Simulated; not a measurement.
# Fe_B in BP (F-43m), charge +1, part 2 of 2

One charge state (+1) of a substitutional impurity in BP (F-43m), run in a cell of 54 host atoms with 1 B taken out and 1 Fe put in.

Plane-wave PAW DFT, r2SCAN; relaxation and single points of a defect supercell at fixed charge in a uniform background.

So far: The structure; Relaxation, r2SCAN.

## (3) Single point on the relaxed structure

Level of this step: plane-wave PAW DFT, r2SCAN; single point of a charged defect supercell on the structure relaxed with r2SCAN; PAW set soft_1.

This run also reports how far each state near the gap is spread.

qp1.point/input.yaml

```yaml
crystal:
  checkpoint: "../qp1.relax.run"
  host: checkpoint
total_charge: 1
basis:
  ecutwfc: 500
  xc_grid: 2
hamiltonian:
  xc: r2scan
  pseudopotentials: { kind: paw, paw: { folder: soft_1 } }
kpoints:
  mp_grid: { grid: [2, 2, 2], shift: [0.5, 0.5, 0.5] }
scf:
  occupations: { method: fixed }
  max_iter: 100
output:
  forces: true
  eigenvalues: true
  charged_corrections:
    epsilon: 9.31
    static_epsilon: 9.42
    defect_position: [0.666667, 0.333333, 0.666667]
  eigenstates: { localisation: true }
  populations: true
checkpoint:
  read: "../qp1.relax.run"
  write: "../qp1.point.run"
  compress: false
  write_wavefunctions: false
  write_every: 100000
```

The run is started by

```bash
> dft run input.yaml --threads 4 --pin off --max-ram 7536MiB --backend cpu --events-out ev --progress --plain --runs-dir out
```

Numbers of over 12 decimals in the logs are rounded to 6 here.

Output:

```text
[...]
crystal.checkpoint: the structure is that of <dir>, a `relax` run, at its step 6: its result, under r2scan at a charge of 1 e; 54 atoms read, 0 with a starting moment; crystal.structure_sha256 for this input is
[...]
Crystal: 54 atoms, lattice volume = 630.129 Å³
Basis set: ecut = 500 eV, 16049 PW (Γ), exchange–correlation on 144×144×144 points (8 copies of the dense FFT grid, shifted against one another)
Bands: 168, of which v1, the nominal top of the filled ones, is band 114 counted from 1 (113 counted from 0)
Symmetry: 1 space group operations
[...]
k-points: 4 of 8 (time reversal used)
[...]
Stability of the state it starts from, as read at its close in the unpolarized treatment: not read negative (Ritz values of 1 − χ₀K, real part plus size of imaginary part, from 0.96 to 1.6, by its mixing steps under no symmetry)
[...]
SCF iter   1: F=—  HF=-29086.826008 eV  |F-HF|=—  |Δ(HF+E_count)|=         —  Δρ=1.22e-6  dr2=5.47e-9  dr2_τ=2.77e-10  ethr=7.59e-12  ⟨swp⟩=3.0  Hψ=1581  notcnv=0
[...]
SCF iter   2: F=-29086.826008 eV  HF=-29086.826008 eV  |F-HF|=7.77e-9  |Δ(HF+E_count)|=   3.82e-9  Δρ=1.37e-6  dr2=1.16e-8  dr2_τ=2.04e-10  ethr=2.40e-12  ⟨swp⟩=4.0  Hψ=1614  notcnv=0
SCF 1 converged in 2 iterations: F = -29086.826008 eV  dr2 = 1.16e-8
[...]
SCF converged after 2 iterations
Free energy (F): -29086.826008 eV
[...]
Internal energy: -29086.826008 eV  (E = F + TS)
E sigma→0 (E₀):  -29086.826008 eV
Fermi energy:    8.968118 eV
[...]
--- Forces (eV/Å), atoms counted from 1 ---
  atom   1  B     -0.00126595    -0.00021534    -0.00086908
  atom   2  P     -0.00005831    -0.00074890     0.00122276
  [... 19 atoms left out ...]
  atom  22  P     -0.00008011     0.00142912     0.00102410
  [... 1 atom left out ...]
  atom  24  P      0.00083523     0.00212371    -0.00133233
  atom  25  B     -0.00046384     0.00206192    -0.00009011
  [... 2 atoms left out ...]
  atom  28  P      0.00057216    -0.00603726     0.00122610
  atom  29  B      0.00234208     0.00146101     0.00225859
  [... 5 atoms left out ...]
  atom  35  B      0.00009995     0.00020692     0.00246391
  [... 4 atoms left out ...]
  atom  40  P      0.00043048    -0.00149197    -0.00280873
  [... 4 atoms left out ...]
  atom  45  B      0.00188319     0.00009326     0.00158473
  [... 1 atom left out ...]
  atom  47  Fe    -0.00794470    -0.00228528    -0.00105116
  [... 3 atoms left out ...]
  atom  51  B      0.00194014     0.00074952     0.00067226
  [... 3 atoms left out ...]
  max |Σ_I F_I| component: 6.34e-3 eV/Å
--- Charged-cell corrections in eV (Makov–Payne, q = +1.000 e, ε = 9.310 of the electrons, 9.420 with the ions) ---
[...]
E_corr1          = +0.260537  (monopole, q²α_M/2εL)
  F Makov-Payne    = n/a  (the rows are of the electrons' constant alone; dft place-levels tells what screens the charge)
[...]
--- Band table (eV) ---
[...]
[... further k-points left out ...]
--- Löwdin populations: 54 sites ---
  site symbol       q [e]
     0      B      3.6255
     1      P      4.2620
  [... 19 atoms left out ...]
    21      P      4.4371
  [... 1 atom left out ...]
    23      P      4.4446
    24      B      3.6363
  [... 2 atoms left out ...]
    27      P      4.4446
    28      B      3.6349
  [... 5 atoms left out ...]
    34      B      3.6363
  [... 4 atoms left out ...]
    39      P      4.4446
  [... 4 atoms left out ...]
    44      B      3.6349
  [... 1 atom left out ...]
    46     Fe     15.6270
  [... 3 atoms left out ...]
    50      B      3.6363
  [... 3 atoms left out ...]
  spilling = 0.008278 (of n_electrons = 228.000000)
```

Wall time 43 s (4 threads of Arm Neoverse N1, shared host); peak memory 2.7 GiB; 2.8 min of CPU time.

From eigenstates.tsv, first k-point; energies on the run's zero. The participation number counts the atoms that a state is spread over, of 54; bands count from 0.

| spin | band | energy (eV) | occupation | participation | largest share on | share |
| --- | --- | --- | --- | --- | --- | --- |
| both | 108 | 8.088 | 2.00 | 16.5 | Fe47 | 0.22 |
| both | 109 | 8.314 | 2.00 | 46.1 | Fe47 | 0.04 |
| both | 110 | 8.379 | 2.00 | 5.1 | Fe47 | 0.43 |
| both | 111 | 8.379 | 2.00 | 5.1 | Fe47 | 0.43 |
| both | 112 | 8.968 | 2.00 | 43.8 | Fe47 | 0.05 |
| both | 113 | 8.968 | 2.00 | 43.8 | Fe47 | 0.05 |
| both | 114 | 10.295 | 0.00 | 5.7 | Fe47 | 0.38 |
| both | 115 | 10.874 | 0.00 | 6.3 | Fe47 | 0.35 |
| both | 116 | 10.875 | 0.00 | 6.3 | Fe47 | 0.35 |
| both | 117 | 11.413 | 0.00 | 51.8 | P2 | 0.03 |
| both | 118 | 11.413 | 0.00 | 51.8 | P16 | 0.03 |

Under r2SCAN at the first k-point of a 2×2×2 shifted mesh, the highest filled state is spread over 44 of 54 atoms, and the lowest empty one, 1.33 eV above it, is spread over 6 of 54 atoms.

Valence electrons by atom (Löwdin), nearest atoms first, with the excess over far atoms of the same element, which can also hold differences between inequivalent host sites (the log counts sites from 0):

| atom | distance from the centre (Å) | electrons | excess |
| --- | --- | --- | --- |
| Fe47 | 0.01 | 15.627 | - |
| P28 | 2.09 | 4.445 | 0.172 |
| P24 | 2.10 | 4.445 | 0.172 |
| P22 | 2.10 | 4.437 | 0.164 |
| P40 | 2.10 | 4.445 | 0.172 |
| B29 | 3.22 | 3.635 | 0.010 |
| B35 | 3.22 | 3.636 | 0.011 |
| B45 | 3.22 | 3.635 | 0.010 |

From the caveats of place-levels on the r2SCAN run of this state at a 2×2×2 shifted mesh, each cut to its opening words:

- charge +1: its alignment with the host at atomic sites is doubtful: the mean over the far sites moves by -0.1207 eV from their farther parts to their nearer, more than [...]

## (4) Results

```
charge                                                                 : +1
total moment                                                           : none, the run has no spin polarisation
energy gained in the first finished relaxation of this state as set up : 2.52 eV, from the randomly displaced start
largest displacement from the ideal sites                              : 0.15 Å
neighbours of Fe47                                                     : P 2.09, P 2.10, P 2.10, P 2.10, B 3.22, B 3.22, B 3.22, B 3.23, B 3.23, B 3.23, B 3.23, B 3.23, B 3.23, B 3.24 Å
correction by place-levels, image charge and alignment (r2SCAN)        : 0.39 eV
move of Fe47 off its site                                              : 0.02 Å
highest filled state at the first k-point                              : spread over 44 of 54 atoms
lowest empty state at the first k-point                                : 1.33 eV above it, spread over 6 of 54 atoms
```

At charge +1 the cell relaxes by 2.52 eV from its start (a figure that depends in part on that start) in its first finished relaxation; after the last one (r2SCAN) atoms stand up to 0.15 Å from the ideal sites; at the first k-point the highest filled state is spread over 44 of 54 atoms and the lowest empty one lies 1.33 eV above it. place-levels (r2SCAN) holds charge +1 at 0 μB (lowest), 2 μB (0.64 eV over the lowest) and 4 μB (1.15 eV over the lowest), and puts (+1/0) at 0.36 eV above the valence top, with a gap of 1.41 eV. The energy fell by 2.518 eV from the randomly displaced start; against the sites as typed, P22 ends farthest off, by 0.15 Å, once the mean shift is taken out. Against a neutral run at the same places, place-levels reads the difference in charge as narrow (1.22 Å where it is widest against the cell, wide from 1.36 Å); the carrier so read can be that of either run. What this leaves open: r2SCAN makes the gap too small and tends to spread out bound carriers.

[Logs are printed without paths, hosts, clocks, repeated set-up lines and the standing remarks that a program may print on its own settings, such as how far it seeks lower states.]

[Hosts, paths, dates, database ids (printed as entryN), source tags and the programs' standing remarks are cut or masked in the printed files.]

[A defect's name tells the site on which it was built; relaxed atoms can leave that site.]

[For some hosts the program warned that the k-mesh of the response run may be too coarse for force constants and the static dielectric constant; such warnings are not shown here.]
